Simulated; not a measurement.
# Charge state −1 of Ta_Si in SiC (F-43m)

Aim: the structure, spin and electronic states of Ta_Si in SiC (F-43m) with charge −1. The model is a cell of 54 host atoms with 1 Si taken out and 1 Ta put in.

Method: plane-wave PAW DFT, r2SCAN; relaxation and single points of a defect supercell at fixed charge in a uniform background.

### Step 1. Starting point

The cell holds 54 atoms: 26 Si, 27 C and 1 Ta. Its edges and angles: a = 9.242 Å, b = 9.242 Å, c = 9.242 Å, α = 60.0°, β = 60.0°, γ = 60.0°. It derives from SiC (space group F-43m). Nearest the centre at fractional (0.333, 0.667, 0.667): Ta35 at 0.00 Å, C30 at 1.89 Å, C34 at 1.89 Å, C36 at 1.89 Å, C18 at 1.89 Å, Si25 at 3.08 Å, Si23 at 3.08 Å, Si13 at 3.08 Å. The cell carries charge −1.

As a file:

```xyz
54
Lattice="0.0000 6.5349 6.5349 6.5349 0.0000 6.5349 6.5349 6.5349 0.0000" Properties=species:S:1:pos:R:3 pbc="T T T"
Si    0.0000    0.0000    0.0000
C     1.0891    1.0891    1.0891
Si    2.1783    2.1783    0.0000
C     3.2674    3.2674    1.0891
Si    4.3566    4.3566    0.0000
C     5.4457    5.4457    1.0891
Si    2.1783    0.0000    2.1783
C     3.2674    1.0891    3.2674
Si    4.3566    2.1783    2.1783
C     5.4457    3.2674    3.2674
Si    6.5349    4.3566    2.1783
C     7.6240    5.4457    3.2674
Si    4.3566    0.0000    4.3566
C     5.4457    1.0891    5.4457
Si    6.5349    2.1783    4.3566
C     7.6240    3.2674    5.4457
Si    8.7132    4.3566    4.3566
C     9.8023    5.4457    5.4457
Si    0.0000    2.1783    2.1783
C     1.0891    3.2674    3.2674
Si    2.1783    4.3566    2.1783
C     3.2674    5.4457    3.2674
Si    4.3566    6.5349    2.1783
C     5.4457    7.6240    3.2674
Si    2.1783    2.1783    4.3566
C     3.2674    3.2674    5.4457
Si    4.3566    4.3566    4.3566
C     5.4457    5.4457    5.4457
Si    6.5349    6.5349    4.3566
C     7.6240    7.6240    5.4457
Si    4.3566    2.1783    6.5349
C     5.4457    3.2674    7.6240
Si    6.5349    4.3566    6.5349
C     7.6240    5.4457    7.6240
Ta    8.7132    6.5349    6.5349
C     9.8023    7.6240    7.6240
Si    0.0000    4.3566    4.3566
C     1.0891    5.4457    5.4457
Si    2.1783    6.5349    4.3566
C     3.2674    7.6240    5.4457
Si    4.3566    8.7132    4.3566
C     5.4457    9.8023    5.4457
Si    2.1783    4.3566    6.5349
C     3.2674    5.4457    7.6240
Si    4.3566    6.5349    6.5349
C     5.4457    7.6240    7.6240
Si    6.5349    8.7132    6.5349
C     7.6240    9.8023    7.6240
Si    4.3566    4.3566    8.7132
C     5.4457    5.4457    9.8023
Si    6.5349    6.5349    8.7132
C     7.6240    7.6240    9.8023
Si    8.7132    8.7132    8.7132
C     9.8023    9.8023    9.8023
```

The host's dielectric constants go in as inputs: 7.06 for the electrons alone, 10.43 with the ions, computed on the host (DFPT, PBEsol, on the r2SCAN cell), and a cell off the functional's own equilibrium shifts the ionic part.

The cell's shortest repeat is 9.2 Å.

The total moment is held at 2 μB.

### Step 2. Relaxation, r2SCAN

Random displacements of about 0.05 Å break the site symmetry at the start, so that the relaxation can reach a distorted minimum if there is one. Forces are taken on a 2×2×2 shifted mesh. The cell holds 1 electron more than the neutral one, with a uniform background that keeps it neutral on the whole. The moment is locked at 2 μB to get this spin state; other moments, where tried, are runs of their own.

qm1_M2.relax/input.yaml reads:

```yaml
crystal:
  lattice:
    - [0.0, 2.17829624, 2.17829624]
    - [2.17829624, 0.0, 2.17829624]
    - [2.17829624, 2.17829624, 0.0]
  atoms:
    - { symbol: Si, position: [0.0, 0.0, 0.0] }
    - { symbol: C, position: [0.25, 0.25, 0.25] }
  supercell: [3, 3, 3]
  defects: [{ substitution: { at: 34, symbol: Ta } }]
total_charge: -1
basis:
  ecutwfc: 500
  xc_grid: 2
hamiltonian:
  xc: r2scan
  pseudopotentials: { kind: paw, paw: { folder: soft_1 } }
kpoints:
  mp_grid: { grid: [2, 2, 2], shift: [0.5, 0.5, 0.5] }
magnetization:
  spin_polarized: true
  initial_magnetization: 2
  spin_locking: { lock_magnetization: hard }
scf:
  occupations: { method: fixed }
  max_iter: 80
output:
  forces: true
  charged_corrections: { epsilon: 7.06, static_epsilon: 10.43 }
relax:
  f_tol: 0.02
  max_steps: 80
  random_displacement: { amplitude: 0.05, seed: 4407 }
checkpoint:
  write: "../qm1_M2.relax.run"
  compress: false
  write_wavefunctions: true
  write_every: 100000
```

Started as:

```bash
> dft run input.yaml --threads 4 --pin off --max-ram 7536MiB --backend cpu --events-out ev --progress --plain --runs-dir out
```

Numbers of over 12 decimals in the logs are rounded to 6 here.

The program printed:

```text
[... repeated set-up lines and file paths are left out, and long positions are rounded to six places ...]
Warning: This run holds its total moment fixed (magnetization.spin_locking.lock_magnetization: hard) and mixes its density by anderson or broyden (scf.mixing.algorithm, typed or taken by auto). [...]
Engine: dft, aarch64-unknown-linux-gnu
Pseudopotentials: kind: paw
Pseudopotential: Si, paw, valence charge 4, recommended cutoff 500 eV (meta_gga), soft_1/Si.paw
Pseudopotential: C, paw, valence charge 4, recommended cutoff 500 eV (meta_gga), soft_1/C.paw
Pseudopotential: Ta, paw, valence charge 13, recommended cutoff 500 eV (meta_gga), soft_1/Ta.paw
Functional definition: r2SCAN
  parameter k0 = 0.174
  parameter k1 = 0.065
  parameter a1 = 4.9479
  exchange = r2scan_x(k0 = k0, k1 = k1, a1 = a1)
  correlation = r2scan_c
Crystal: 54 atoms, lattice volume = 558.142 Å³
Basis set: ecut = 500 eV, 14163 PW (Γ), exchange–correlation on 144×144×144 points (8 copies of the dense FFT grid, shifted against one another)
Bands: 168, of which v1, the nominal top of the filled ones, is band 113 counted from 1 (112 counted from 0)
Symmetry: 1 space group operations
k-points: 4 of 8 (time reversal used)
Non-local potential: Si, projectors of the file, l = 0: 2, l = 1: 2, l = 2: 1
Non-local potential: C, projectors of the file, l = 0: 2, l = 1: 2, l = 2: 1
Non-local potential: Ta, projectors of the file, l = 0: 3, l = 1: 2, l = 2: 2, l = 3: 1
PAW form: soft (Blöchl's): semilocal exchange-correlation on the pseudo side does not see the compensation charge
PAW frozen core: Si, regenerated for the run's functional (the file was generated under x = pbe(κ = 0.804, μ = 0.219515), c = pbe(β = 0.066725))
PAW frozen core: C, regenerated for the run's functional (the file was generated under x = pbe(κ = 0.804, μ = 0.219515), c = pbe(β = 0.066725))
PAW frozen core: Ta, regenerated for the run's functional (the file was generated under x = pbe(κ = 0.804, μ = 0.219515), c = pbe(β = 0.066725))
PAW one-centre angular grid: Si, 302 points (default); XC on 160 Gauss nodes
PAW one-centre angular grid: C, 302 points (default); XC on 219 of its mesh's 2255 points in the sphere
PAW one-centre angular grid: Ta, 590 points (default); XC on 160 Gauss nodes
Initial density: superposition of atomic densities (chi_scale 0.1, normalization cell, long waves kept (reshape's long-wave potential 0.18 eV rms))
Starting moments: Σ|m| = 2 μB on 54 of 54 sites
Initial wavefunctions: pseudopotential atomic-orbital guess
Functional: x = r2scan, c = r2scan; τ floored in thin density (d = 2e-4 eV/Å³)
SCF iter   1: F=—  HF=-33391.843004 eV  |F-HF|=—  |Δ(HF+E_count)|=         —  Δρ=7.28e-2 (↑7.28e-2 ↓7.25e-2)  dr2=1.57e2  dr2_τ=4.00e0  dr2_m=4.11e-1  M=2.000 μB ∫|m|=2.004 μB  β_m=1.20  ethr=3.10e-3  ⟨swp⟩=5.0  Hψ=4652  notcnv=0  defer=408
preconditioner: auto → Resta (q_TF=auto, 2.347 Å⁻¹)  ε∞=4.0  [insulator: Δε(μ)=0.052 eV  Ē_g=13.481 eV  n_scr=112 (ndim 8)  ℏωp=23.2 eV  f_vac=0.000  ε∞_Penn≈4.0]
spin=Collinear: Resta preconditioning applied to the charge; magnetization (m = ρ↑ − ρ↓) channel mixes plain (no charge-response kernel on spin).
SCF iter   2: F=—  HF=-33362.220927 eV  |F-HF|=—  |Δ(HF+E_count)|=    2.96e1  Δρ=4.30e-2 (↑4.19e-2 ↓4.30e-2)  dr2=5.02e1  dr2_τ=2.19e-1  dr2_m=8.30e-2  M=2.000 μB ∫|m|=2.079 μB  β_m=1.20  ethr=3.10e-3  ⟨swp⟩=3.0  Hψ=2417  notcnv=0  defer=406  κ⁻¹=1.0e0(r=1)
SCF iter   3: F=—  HF=-33352.985491 eV  |F-HF|=—  |Δ(HF+E_count)|=    9.24e0  Δρ=1.68e-2 (↑1.68e-2 ↓1.66e-2)  dr2=4.82e0  dr2_τ=2.47e-2  dr2_m=2.21e-2  M=2.000 μB ∫|m|=2.114 μB  β_m=1.20  ethr=3.10e-3  ⟨swp⟩=3.5  Hψ=2025  notcnv=0  defer=413  κ⁻¹=6.7e-2(r=2)
SCF iter   4: F=—  HF=-33353.233631 eV  |F-HF|=—  |Δ(HF+E_count)|=   2.48e-1  Δρ=1.11e-2 (↑1.09e-2 ↓1.11e-2)  dr2=1.65e0  dr2_τ=1.32e-2  dr2_m=1.94e-3  M=2.000 μB ∫|m|=2.051 μB  β_m=1.20  ethr=2.13e-3  ⟨swp⟩=3.0  Hψ=2129  notcnv=0  defer=418  κ⁻¹=1.0e-2(r=3)
SCF iter   5: F=—  HF=-33353.482633 eV  |F-HF|=—  |Δ(HF+E_count)|=   2.49e-1  Δρ=5.25e-3 (↑5.25e-3 ↓4.82e-3)  dr2=4.17e-1  dr2_τ=2.92e-3  dr2_m=5.04e-3  M=2.000 μB ∫|m|=2.065 μB  β_m=1.20  ethr=7.29e-4  ⟨swp⟩=3.2  Hψ=1361  notcnv=0  defer=423  κ⁻¹=9.0e-4(r=4)
SCF iter   6: F=—  HF=-33353.520274 eV  |F-HF|=—  |Δ(HF+E_count)|=   3.76e-2  Δρ=2.65e-3 (↑2.59e-3 ↓2.65e-3)  dr2=9.16e-2  dr2_τ=9.69e-4  dr2_m=1.89e-3  M=2.000 μB ∫|m|=2.090 μB  β_m=1.20  ethr=1.85e-4  ⟨swp⟩=3.1  Hψ=1787  notcnv=0  defer=424  κ⁻¹=5.2e-4(r=5)
SCF iter   7: F=—  HF=-33353.536929 eV  |F-HF|=—  |Δ(HF+E_count)|=   1.67e-2  Δρ=7.56e-4 (↑7.33e-4 ↓7.56e-4)  dr2=1.24e-2  dr2_τ=3.25e-4  dr2_m=7.43e-4  M=2.000 μB ∫|m|=2.088 μB  β_m=1.20  ethr=4.06e-5  ⟨swp⟩=3.1  Hψ=1982  notcnv=0  defer=424  κ⁻¹=1.6e-4(r=6)
SCF iter   8: F=—  HF=-33353.539623 eV  |F-HF|=—  |Δ(HF+E_count)|=   2.69e-3  Δρ=3.98e-4 (↑3.91e-4 ↓3.98e-4)  dr2=2.01e-3  dr2_τ=1.94e-5  dr2_m=2.09e-5  M=2.000 μB ∫|m|=2.076 μB  β_m=1.20  ethr=5.49e-6  ⟨swp⟩=3.5  Hψ=1901  notcnv=0  defer=424  κ⁻¹=1.4e-5(r=7)
SCF iter   9: F=—  HF=-33353.539941 eV  |F-HF|=—  |Δ(HF+E_count)|=   3.18e-4  Δρ=2.19e-4 (↑2.19e-4 ↓2.14e-4)  dr2=5.43e-4  dr2_τ=5.92e-6  dr2_m=1.01e-5  M=2.000 μB ∫|m|=2.075 μB  β_m=1.20  ethr=8.91e-7  ⟨swp⟩=2.0  Hψ=2163  notcnv=0  defer=424  κ⁻¹=3.2e-6(r=8)
SCF iter  10: F=—  HF=-33353.540181 eV  |F-HF|=—  |Δ(HF+E_count)|=   2.39e-4  Δρ=1.21e-4 (↑1.21e-4 ↓1.14e-4)  dr2=1.93e-4  dr2_τ=1.47e-6  dr2_m=2.23e-6  M=2.000 μB ∫|m|=2.076 μB  β_m=1.20  ethr=2.40e-7  ⟨swp⟩=2.0  Hψ=1828  notcnv=0  defer=424  κ⁻¹=1.4e-6(r=8)
SCF iter  11: F=—  HF=-33353.540234 eV  |F-HF|=—  |Δ(HF+E_count)|=   5.39e-5  Δρ=6.10e-5 (↑5.39e-5 ↓6.10e-5)  dr2=4.76e-5  dr2_τ=3.45e-7  dr2_m=6.36e-7  M=2.000 μB ∫|m|=2.076 μB  β_m=1.20  ethr=8.52e-8  ⟨swp⟩=2.0  Hψ=1849  notcnv=0  defer=424  κ⁻¹=6.8e-6(r=8)
SCF iter  12: F=—  HF=-33353.540249 eV  |F-HF|=—  |Δ(HF+E_count)|=   1.41e-5  Δρ=2.42e-5 (↑2.21e-5 ↓2.42e-5)  dr2=8.64e-6  dr2_τ=1.97e-7  dr2_m=8.65e-7  M=2.000 μB ∫|m|=2.076 μB  β_m=1.20  ethr=4.42e-9  ⟨swp⟩=2.9  Hψ=4150  notcnv=0  κ⁻¹=4.8e-6(r=8)
SCF iter  13: F=—  HF=-33353.540253 eV  |F-HF|=—  |Δ(HF+E_count)|=   4.63e-6  Δρ=1.61e-5 (↑1.61e-5 ↓9.08e-6)  dr2=3.22e-6  dr2_τ=6.60e-8  dr2_m=3.22e-7  M=2.000 μB ∫|m|=2.076 μB  β_m=1.20  ethr=3.82e-9  ⟨swp⟩=4.0  Hψ=3597  notcnv=0  κ⁻¹=4.5e-6(r=8)
SCF iter  14: F=—  HF=-33353.540254 eV  |F-HF|=—  |Δ(HF+E_count)|=   1.15e-6  Δρ=1.11e-5 (↑1.11e-5 ↓5.88e-6)  dr2=1.48e-6  dr2_τ=1.73e-8  dr2_m=9.76e-8  M=2.000 μB ∫|m|=2.076 μB  β_m=1.20  ethr=1.42e-9  ⟨swp⟩=3.5  Hψ=3189  notcnv=0  κ⁻¹=2.1e-6(r=8)
[...]
SCF iter   4: F=—  HF=-33356.468377 eV  |F-HF|=—  |Δ(HF+E_count)|=   1.47e-6  Δρ=1.56e-5 (↑1.43e-5 ↓1.56e-5)  dr2=4.07e-6  dr2_τ=3.96e-8  dr2_m=2.29e-8  M=2.000 μB ∫|m|=2.112 μB  β_m=1.20  ethr=7.64e-9  ⟨swp⟩=2.0  Hψ=1861  notcnv=0  defer=383  κ⁻¹=6.3e-3(r=3)
SCF iter   5: F=—  HF=-33356.468377 eV  |F-HF|=—  |Δ(HF+E_count)|=   2.93e-7  Δρ=5.67e-6 (↑4.32e-6 ↓5.67e-6)  dr2=4.22e-7  dr2_τ=7.43e-9  dr2_m=1.25e-8  M=2.000 μB ∫|m|=2.112 μB  β_m=1.20  ethr=1.80e-9  ⟨swp⟩=2.0  Hψ=1863  notcnv=0  defer=383  κ⁻¹=1.1e-3(r=4)
SCF iter   6: F=—  HF=-33356.468378 eV  |F-HF|=—  |Δ(HF+E_count)|=   1.63e-7  Δρ=2.86e-6 (↑2.86e-6 ↓2.38e-6)  dr2=1.02e-7  dr2_τ=1.74e-9  dr2_m=4.89e-9  M=2.000 μB ∫|m|=2.112 μB  β_m=1.20  ethr=1.87e-10  ⟨swp⟩=2.0  Hψ=1864  notcnv=0  defer=383  κ⁻¹=2.4e-4(r=5)
SCF iter   7: F=—  HF=-33356.468378 eV  |F-HF|=—  |Δ(HF+E_count)|=   1.93e-8  Δρ=2.07e-6 (↑2.07e-6 ↓1.74e-6)  dr2=5.53e-8  dr2_τ=4.44e-10  dr2_m=7.03e-10  M=2.000 μB ∫|m|=2.112 μB  β_m=1.20  ethr=4.42e-11  ⟨swp⟩=3.9  Hψ=3244  notcnv=0  κ⁻¹=7.8e-5(r=6)
SCF iter   8: F=—  HF=-33356.468378 eV  |F-HF|=—  |Δ(HF+E_count)|=   7.89e-9  Δρ=9.86e-7 (↑8.89e-7 ↓9.86e-7)  dr2=1.47e-8  dr2_τ=1.69e-10  dr2_m=4.46e-10  M=2.000 μB ∫|m|=2.112 μB  β_m=1.20  ethr=2.45e-11  ⟨swp⟩=4.0  Hψ=3252  notcnv=0  κ⁻¹=1.2e-5(r=7)
SCF iter   9: F=-33356.468378 eV  HF=-33356.468378 eV  |F-HF|=1.19e-9  |Δ(HF+E_count)|=   3.37e-9  Δρ=4.44e-7 (↑3.06e-7 ↓4.44e-7)  dr2=1.66e-9  dr2_τ=5.75e-11  dr2_m=2.48e-10  M=2.000 μB ∫|m|=2.112 μB  ethr=6.50e-12  ⟨swp⟩=3.1  Hψ=3185  notcnv=0
SCF 5 converged in 9 iterations: F = -33356.468378 eV  dr2 = 1.66e-9
relax step   5: F+E_penalty+E_count = -33356.46837767 eV  Δ(F+E_penalty+E_count) = -1.422e-4 eV  max|allowed force component| = 1.230e-2 eV/Å  Δτ_max = 0.0024 Å  (9 SCF iters, accepted)
NSCF: frozen V_eff on 4 k-points
the band table was solved once a step of the walk had ended and its energy, with any forces and stress, was formed, with the checks that follow a solve (7713 applications of the Hamiltonian). They found nothing against the state; [...]
iter 1 solved again at ethr=1.00e-12 eV; its pass at ethr=3.10e-3 eV (dr2=1.67e-9 eV) is discarded
SCF iter   1: F=—  HF=-33356.468378 eV  |F-HF|=—  |Δ(HF+E_count)|=         —  Δρ=4.44e-7 (↑3.07e-7 ↓4.44e-7)  dr2=1.67e-9  dr2_τ=5.77e-11  dr2_m=2.48e-10  M=2.000 μB ∫|m|=2.112 μB  β_m=1.20  ethr=1.00e-12  ⟨swp⟩=2.0  Hψ=4596  notcnv=0
SCF iter   2: F=-33356.468378 eV  HF=-33356.468378 eV  |F-HF|=5.31e-10  |Δ(HF+E_count)|=   1.32e-9  Δρ=2.82e-7 (↑2.82e-7 ↓2.40e-7)  dr2=1.05e-9  dr2_τ=2.04e-11  dr2_m=8.78e-11  M=2.000 μB ∫|m|=2.112 μB  ethr=1.00e-12  ⟨swp⟩=2.5  Hψ=2282  notcnv=0
SCF 6 converged in 2 iterations: F = -33356.468378 eV  dr2 = 1.05e-9
NSCF: frozen V_eff on 4 k-points
the band table was solved once a step of the walk had ended and its energy, with any forces and stress, was formed, with the checks that follow a solve (4986 applications of the Hamiltonian). They found nothing against the state; [...]
SCF converged after 2 iterations
Stability not checked: this state was not tested for a lower state beside it, because the mixer in use, unlike msr1, does not test its closes by its own steps (another_mixer; see scf.mixing.algorithm and scf.lower_state_search)
Magnetization: 2.0000 μB (114.0000 up, 112.0000 down)
Absolute magnetization: 2.1156 μB (∫|ρ↑−ρ↓|, with the PAW one-centre terms)
Spin contamination: 0.0074 ħ² per cell (⟨S²⟩ above its minimum at these occupations)
Per-site moments (μB) at R_I (Å): [(0.00363512, 0.777828), (0.000861795, 0.777795), (0.00323809, 0.777796), [... 51 left out ...]
Free energy (F): -33356.468378 eV
Harris-Foulkes:  -33356.468378 eV  (|F-HF|=5.31e-10)
Internal energy: -33356.468378 eV  (E = F + TS)
E sigma→0 (E₀):  -33356.468378 eV
Fermi energy:    12.144711 (↑ 12.441785, ↓ 9.517347) eV
--- Per-component energies (eV) ---
  E_band       = 531.653385
  E_kinetic    = 3998.403423
  E_local      = -3648.510601  (includes V_loc(G=0)·N_el)
  E_nonlocal   = 1162.898603
  E_hartree    = 1313.938943
  E_xc         = -3006.495473
  E_vxc        = -3410.958956  (∫ρ·V_xc dr)
  E_paw        = -24554.663234  (= ΣΔE_a)
  E_vpaw       = -358.214463  (= ΣTr[D̂ρ^β])
  E_aug_tail   = 0.000451  (compensation charges beyond the density's cutoff)
  E_vtau       = 160.157271  (kinetic-family band-sum trace: ∫τ·v_τ [+ j·A + Jᵃ·Aᵃ] dr)
  E_ewald      = -8618.627795
  E_core_change = -3.412693  (= ΣΔE_core)
  E_smearing   = -0.000000  (= −TS)
  E_closure    = -0.000000  (closes the sum)
  E_deformation_potential = -18.505103  (in the stress; not in F)
  Σ components = -33356.468378   (vs F -33356.468378, Δ=0.00e0)
--- Forces (eV/Å), atoms counted from 1 ---
  atom   1  Si     0.00024049    -0.00194566    -0.00050415
  atom   2  C      0.00037346    -0.00003242    -0.00070456
  [... 2 atoms left out ...]
  atom   5  Si    -0.00023078    -0.00107497     0.00332269
  [... 7 atoms left out ...]
  atom  13  Si    -0.00120806     0.00088794    -0.00434598
  [... 4 atoms left out ...]
  atom  18  C      0.00003106     0.00379623    -0.00301850
  [... 4 atoms left out ...]
  atom  23  Si     0.00149048    -0.00432478     0.00206880
  [... 6 atoms left out ...]
  atom  30  C     -0.00451281    -0.00179112    -0.00478996
  atom  31  Si    -0.00060928     0.00309557    -0.00334115
  [... 2 atoms left out ...]
  atom  34  C     -0.00334345     0.00263084     0.00109110
  atom  35  Ta     0.01232248    -0.00534467     0.01184203
  atom  36  C     -0.00265670     0.00377121    -0.00261267
  [... 16 atoms left out ...]
  atom  53  Si    -0.00375298     0.00229102    -0.00229029
  [... 1 atom left out ...]
  max |Σ_I F_I| component: 4.36e-3 eV/Å
--- Charged-cell corrections in eV (Makov–Payne, q = -1.000 e, ε = 10.430) ---
  F (periodic)     = -33356.468378  (uncorrected; the corrections below are reported, never added to it)
  E_corr1          = +0.242156  (monopole, q²α_M/2εL)
  F Makov-Payne    = -33356.226221  (F + E_corr1; no measured alignment; for a localised charge, not one spread in a band: unchecked)
  no potential alignment in this run, which stands beside a crystal: run the host's input off dft write-host-input, and read the two finished runs by dft place-levels (neither reads a slab, a wire or a sheet, whose cell leaves a vacuum)
--- Band table (eV; the first three rows and the last of 8) ---
  k-point 0 ↑: bands = ["-58.2913", "-24.4877", "-24.4820", "-24.4783", [... 160 left out ...] "18.4014", "18.6189", "18.7820", "18.8658"]
  k-point 1 ↑: bands = ["-58.2913", "-24.4877", "-24.4820", "-24.4783", [... 160 left out ...] "18.3475", "18.4185", "18.4801", "18.5512"]
  [... further k-points left out ...]
--- Relaxed structure (5 steps of the walk, 5 accepted, 0 SCFs on fresh bases) ---
  F+E_penalty+E_count = -33356.46837767 eV   max|allowed force component| = 1.230e-2 eV/Å
  atoms:
    - { symbol: Si, position: [0.000606, 0.000557, -0.000601] }
    - { symbol: C, position: [0.084224, 0.083907, 0.082648] }
    [... 2 atoms left out ...]
    - { symbol: Si, position: [-0.001728, 0.002112, 0.666313] }
    [... 7 atoms left out ...]
    - { symbol: Si, position: [-0.001657, 0.667635, 0.000778] }
    [... 4 atoms left out ...]
    - { symbol: C, position: [0.064112, 0.756970, 0.755360] }
    [... 4 atoms left out ...]
    - { symbol: Si, position: [0.334321, 0.002390, 0.666436] }
    [... 6 atoms left out ...]
    - { symbol: C, position: [0.424048, 0.396134, 0.756158] }
    - { symbol: Si, position: [0.334169, 0.667641, 0.001384] }
    [... 2 atoms left out ...]
    - { symbol: C, position: [0.423258, 0.756977, 0.396209] }
    - { symbol: Ta, position: [0.335076, 0.666223, 0.667147] }
    - { symbol: C, position: [0.424434, 0.757770, 0.756540] }
    [... 16 atoms left out ...]
    - { symbol: Si, position: [0.669285, 0.667638, 0.666279] }
    [... 1 atom left out ...]
```

Run time: 6.7 min. Hardware: 4 threads of Arm Neoverse V1, shared host; peak memory 3.4 GiB.

Step by step:

| step | energy less that of the first step (eV) | largest force component (eV/Å) |
| --- | --- | --- |
| 1 | 0.0000 | 3.7189 |
| 2 | -2.3638 | 1.2057 |
| 3 | -2.9248 | 0.1428 |
| 4 | -2.9280 | 0.0215 |
| 5 | -2.9281 | 0.0123 |

The atoms that moved most (Å, from the sites as typed, ahead of the random displacement, the mean shift of all atoms taken out):

| atom | dx | dy | dz | length |
| --- | --- | --- | --- | --- |
| C36 | 0.094 | 0.093 | 0.094 | 0.162 |
| C30 | -0.093 | 0.088 | -0.093 | 0.159 |
| C34 | -0.088 | -0.091 | 0.081 | 0.150 |
| C18 | 0.081 | -0.091 | -0.088 | 0.150 |
| Si25 | -0.004 | 0.014 | -0.017 | 0.022 |
| Si47 | -0.017 | 0.014 | -0.004 | 0.022 |
| Si53 | 0.004 | 0.014 | 0.016 | 0.022 |
| Si31 | 0.016 | 0.014 | 0.004 | 0.022 |

The largest force component ends at 0.0123 eV/Å, within the tolerance of 0.02 eV/Å. The energy fell by 2.93 eV, counted from the randomly displaced start.

Neighbours of Ta35 at the end:

| atom | distance (Å) |
| --- | --- |
| C30 | 2.038 |
| C36 | 2.040 |
| C34 | 2.045 |
| C18 | 2.045 |
| Si53 | 3.091 |
| Si31 | 3.091 |
| Si47 | 3.093 |
| Si25 | 3.093 |
| Si51 | 3.097 |
| Si13 | 3.098 |
| Si23 | 3.100 |
| Si29 | 3.104 |
| Si21 | 3.108 |
| Si5 | 3.108 |
| Si33 | 3.110 |
| Si17 | 3.111 |

[end of part 1 of 2]

[Logs are printed without paths, hosts, clocks, repeated set-up lines and the standing remarks that a program may print on its own settings, such as how far it seeks lower states.]

[Hosts, paths, dates, database ids (printed as entryN), source tags and the programs' standing remarks are cut or masked in the printed files.]

[A defect's name tells the site on which it was built; relaxed atoms can leave that site.]

[For some hosts the program warned that the k-mesh of the response run may be too coarse for force constants and the static dielectric constant; such warnings are not shown here.]
